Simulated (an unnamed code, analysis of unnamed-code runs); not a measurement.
# An added electron started on Cr in NaCr3O8 (C2/m)

Aim: the energy barrier that a trapped electron meets when it moves from one Cr atom to another one nearby in NaCr3O8 (C2/m). The model is a cell of 48 host atoms.

Program: the unnamed code. Level of theory: plane-wave PAW DFT, PBEsol+U; relaxation of all atoms of a supercell at fixed charge in a uniform background; PAW set soft_1. Results are calculated unless marked as measured.

**1. The structure**

The cell holds 48 atoms: 4 Na, 12 Cr and 32 O. Its edges and angles: a = 8.790 Å, b = 10.966 Å, c = 10.120 Å, α = 49.1°, β = 70.3°, γ = 60.4°. It derives from NaCr3O8 (space group C2/m). Nearest the centre at fractional (0.396, 0.716, 0.354): O45 at 0.73 Å, Cr8 at 1.68 Å, Cr13 at 1.68 Å, O18 at 2.21 Å, O21 at 2.25 Å, O41 at 2.34 Å, O36 at 2.81 Å, O33 at 2.84 Å.

Hubbard terms: Cr d 4.5 eV. They were chosen, not fitted, to curb self-interaction in the shells named, the trial site's among them. The two sites are Cr8 and Cr13. The cell's shortest repeat is 8.8 Å. The host's moments were started ferromagnetic, high spin; both sites carry the same spin direction.

**2. The cell without the carrier**

The neutral cell is relaxed first, from small random displacements, so that bond lengths and moments with the carrier can be set beside those of a relaxed cell without it.

neutral.relax/input.yaml

```yaml
crystal:
  lattice:
    - [0.00130004, 5.46283511, 6.88651859]
    - [8.52074141, 0.0, 6.90280345]
    - [8.51944137, 5.46283511, 0.01628487]
  atoms:
    - { symbol: Na, position: [0.25, 0.25, 0.25] }
    - { symbol: Na, position: [0.25, 0.25, 0.75] }
    - { symbol: Na, position: [0.75, 0.75, 0.25] }
    - { symbol: Na, position: [0.75, 0.75, 0.75] }
    - { symbol: Cr, position: [0.0, 0.0, 0.0], spin: 1.0 }
    - { symbol: Cr, position: [0.0, 0.0, 0.5], spin: 1.0 }
    - { symbol: Cr, position: [0.5, 0.5, 0.0], spin: 1.0 }
    - { symbol: Cr, position: [0.5, 0.5, 0.5], spin: 1.0 }
    - { symbol: Cr, position: [0.208778, 0.567516, 0.291222], spin: 1.0 }
    - { symbol: Cr, position: [0.208778, 0.567516, 0.791222], spin: 1.0 }
    - { symbol: Cr, position: [0.708778, 0.067516, 0.291222], spin: 1.0 }
    - { symbol: Cr, position: [0.708778, 0.067516, 0.791222], spin: 1.0 }
    - { symbol: Cr, position: [0.291222, 0.932484, 0.208778], spin: 1.0 }
    - { symbol: Cr, position: [0.291222, 0.932484, 0.708778], spin: 1.0 }
    - { symbol: Cr, position: [0.791222, 0.432484, 0.208778], spin: 1.0 }
    - { symbol: Cr, position: [0.791222, 0.432484, 0.708778], spin: 1.0 }
    - { symbol: O, position: [0.361131, 0.586458, 0.138869] }
    - { symbol: O, position: [0.361131, 0.586458, 0.638869] }
    - { symbol: O, position: [0.861131, 0.086458, 0.138869] }
    - { symbol: O, position: [0.861131, 0.086458, 0.638869] }
    - { symbol: O, position: [0.138869, 0.913542, 0.361131] }
    - { symbol: O, position: [0.138869, 0.913542, 0.861131] }
    - { symbol: O, position: [0.638869, 0.413542, 0.361131] }
    - { symbol: O, position: [0.638869, 0.413542, 0.861131] }
    - { symbol: O, position: [0.355196, 0.076776, 0.144804] }
    - { symbol: O, position: [0.355196, 0.076776, 0.644804] }
    - { symbol: O, position: [0.855196, 0.576776, 0.144804] }
    - { symbol: O, position: [0.855196, 0.576776, 0.644804] }
    - { symbol: O, position: [0.144804, 0.423224, 0.355196] }
    - { symbol: O, position: [0.144804, 0.423224, 0.855196] }
    - { symbol: O, position: [0.644804, 0.923224, 0.355196] }
    - { symbol: O, position: [0.644804, 0.923224, 0.855196] }
    - { symbol: O, position: [0.211172, 0.993374, 0.036416] }
    - { symbol: O, position: [0.211172, 0.993374, 0.536416] }
    - { symbol: O, position: [0.711172, 0.493374, 0.036416] }
    - { symbol: O, position: [0.711172, 0.493374, 0.536416] }
    - { symbol: O, position: [0.036416, 0.759037, 0.211172] }
    - { symbol: O, position: [0.036416, 0.759037, 0.711172] }
    - { symbol: O, position: [0.536416, 0.259037, 0.211172] }
    - { symbol: O, position: [0.536416, 0.259037, 0.711172] }
    - { symbol: O, position: [0.288828, 0.506626, 0.463584] }
    - { symbol: O, position: [0.288828, 0.506626, 0.963584] }
    - { symbol: O, position: [0.788828, 0.006626, 0.463584] }
    - { symbol: O, position: [0.788828, 0.006626, 0.963584] }
    - { symbol: O, position: [0.463584, 0.740963, 0.288828] }
    - { symbol: O, position: [0.463584, 0.740963, 0.788828] }
    - { symbol: O, position: [0.963584, 0.240963, 0.288828] }
    - { symbol: O, position: [0.963584, 0.240963, 0.788828] }
basis:
  ecutwfc: 420
  xc_grid: 2
hamiltonian:
  xc: pbesol
  hubbard:
    sites: [{ species: Cr, l: d, u_eff: 4.5 }]
    projectors: ortho-atomic
  pseudopotentials: { kind: paw, paw: { folder: soft_1 }, xc_functional: pbe }
kpoints:
  mp_grid: { grid: [1, 1, 1] }
magnetization:
  spin_polarized: true
  initial_magnetization: 12
  spin_locking: { lock_magnetization: hard }
scf:
  occupations: { method: fermi_dirac, width: 0.01 }
  max_iter: 120
  lower_state_search: "off"
output:
  forces: true
relax:
  f_tol: 0.02
  max_steps: 70
  random_displacement: { amplitude: 0.04, seed: 9325 }
checkpoint:
  write: "../neutral.relax.run"
  compress: false
  write_wavefunctions: true
  write_every: 100000
```

Launch:

```bash
$ dft run input.yaml --threads 8 --pin off --max-ram 18841MiB --backend cpu --events-out ev --progress --plain --runs-dir out
```

Numbers of over 12 decimals in the logs are rounded to 6 here.

The program printed:

```text
[... repeated set-up lines and file paths are left out, and long positions are rounded to six places ...]
Engine: dft, aarch64-unknown-linux-gnu
Pseudopotentials: kind: paw
Pseudopotential: Na, paw, valence charge 9, recommended cutoff 420 eV (normal), soft_1/Na.paw
Pseudopotential: Cr, paw, valence charge 14, recommended cutoff 420 eV (normal), soft_1/Cr.paw
Pseudopotential: O, paw, valence charge 6, recommended cutoff 420 eV (normal), soft_1/O.paw
Functional definition: PBEsol
  exchange = pbesol_x
  correlation = pbesol_c
Crystal: 48 atoms, lattice volume = 641.001 Å³
Basis set: ecut = 420 eV, 12521 PW (Γ), exchange–correlation on 120×150×144 points (8 copies of the dense FFT grid, shifted against one another)
Bands: 252, of which v1, the nominal top of the filled ones, is band 198 counted from 1 (197 counted from 0)
Symmetry: 1 space group operations
k-points: 1
Non-local potential: Na, projectors of the file, l = 0: 3, l = 1: 2, l = 2: 1
Non-local potential: Cr, projectors of the file, l = 0: 3, l = 1: 2, l = 2: 3, l = 3: 1
Non-local potential: O, projectors of the file, l = 0: 2, l = 1: 2, l = 2: 1
PAW form: soft (Blöchl's): semilocal exchange-correlation on the pseudo side does not see the compensation charge
PAW frozen core: Na, regenerated for the run's functional, and the local potential with it (the file was generated under x = pbe(κ = 0.804, μ = 0.219515), c = pbe(β = 0.066725))
PAW frozen core: Cr, regenerated for the run's functional, and the local potential with it (the file was generated under x = pbe(κ = 0.804, μ = 0.219515), c = pbe(β = 0.066725))
[...]
[... 7 atoms left out ...]
  atom  33  O     -0.00115722     0.00183690     0.00199874
  [... 2 atoms left out ...]
  atom  36  O     -0.00070147     0.00178393     0.00630656
  [... 4 atoms left out ...]
  atom  41  O     -0.00140789    -0.00260047    -0.00661692
  [... 3 atoms left out ...]
  atom  45  O     -0.00208533     0.00234069     0.00450659
[...]
max |Σ_I F_I| component: 9.81e-5 eV/Å
--- Band table (eV) ---
  k-point 0 ↑: bands = ["-68.5432", "-68.5425", "-68.5419", "-68.5418", [... 244 left out ...] "9.1126", "9.1272", "9.1749", "9.1755"]
  k-point 0 ↓: bands = ["-68.3377", "-68.3374", "-68.3365", "-68.3361", [... 244 left out ...] "10.2824", "10.3284", "10.3289", "10.3305"]
Occupation matrices written to <dir>
--- Relaxed structure (5 steps of the walk, 5 accepted, 0 SCFs on fresh bases) ---
  F+E_penalty+E_count = -63994.48114192 eV   max|allowed force component| = 6.616e-3 eV/Å
  atoms:
    - { symbol: Na, position: [0.249881, 0.250232, 0.249520] }
    - { symbol: Na, position: [0.251239, 0.249916, 0.748411] }
[...]
- { symbol: Cr, position: [0.500693, 0.500717, 0.498994] }
[...]
- { symbol: Cr, position: [0.292211, 0.933264, 0.207168] }
[...]
- { symbol: O, position: [0.361205, 0.586755, 0.638158] }
[...]
- { symbol: O, position: [0.139790, 0.914555, 0.359542] }
    [... 1 atom left out ...]
    - { symbol: O, position: [0.640157, 0.414886, 0.359628] }
    [... 1 atom left out ...]
    - { symbol: O, position: [0.356364, 0.077425, 0.143214] }
[...]
- { symbol: O, position: [0.212035, 0.994171, 0.035028] }
    [... 2 atoms left out ...]
    - { symbol: O, position: [0.712117, 0.494286, 0.535152] }
    [... 4 atoms left out ...]
    - { symbol: O, position: [0.289321, 0.506957, 0.462922] }
    [... 3 atoms left out ...]
    - { symbol: O, position: [0.464281, 0.741832, 0.287288] }
    [... 3 atoms left out ...]
[key lines of the parts left out:]
SCF converged after 5 iterations
Magnetization: 12.0000 μB (204.0000 up, 192.0000 down)
Free energy (F): -63994.481142 eV
Fermi energy:    4.815402 (↑ 4.815402, ↓ 4.792692) eV
```

Run time: 22 s. Hardware: 8 threads of Arm Neoverse V2, shared host; peak memory 1.4 GiB; 2.7 min of CPU time.

The largest displacement from an ideal site is 0.019 Å.

[end of part 1 of 2]

[Logs are printed without paths, hosts, clocks, repeated set-up lines and the standing remarks that a program may print on its own settings, such as how far it seeks lower states.]

[Hosts, paths, dates, database ids (printed as entryN), source tags and the programs' standing remarks are cut or masked in the printed files.]
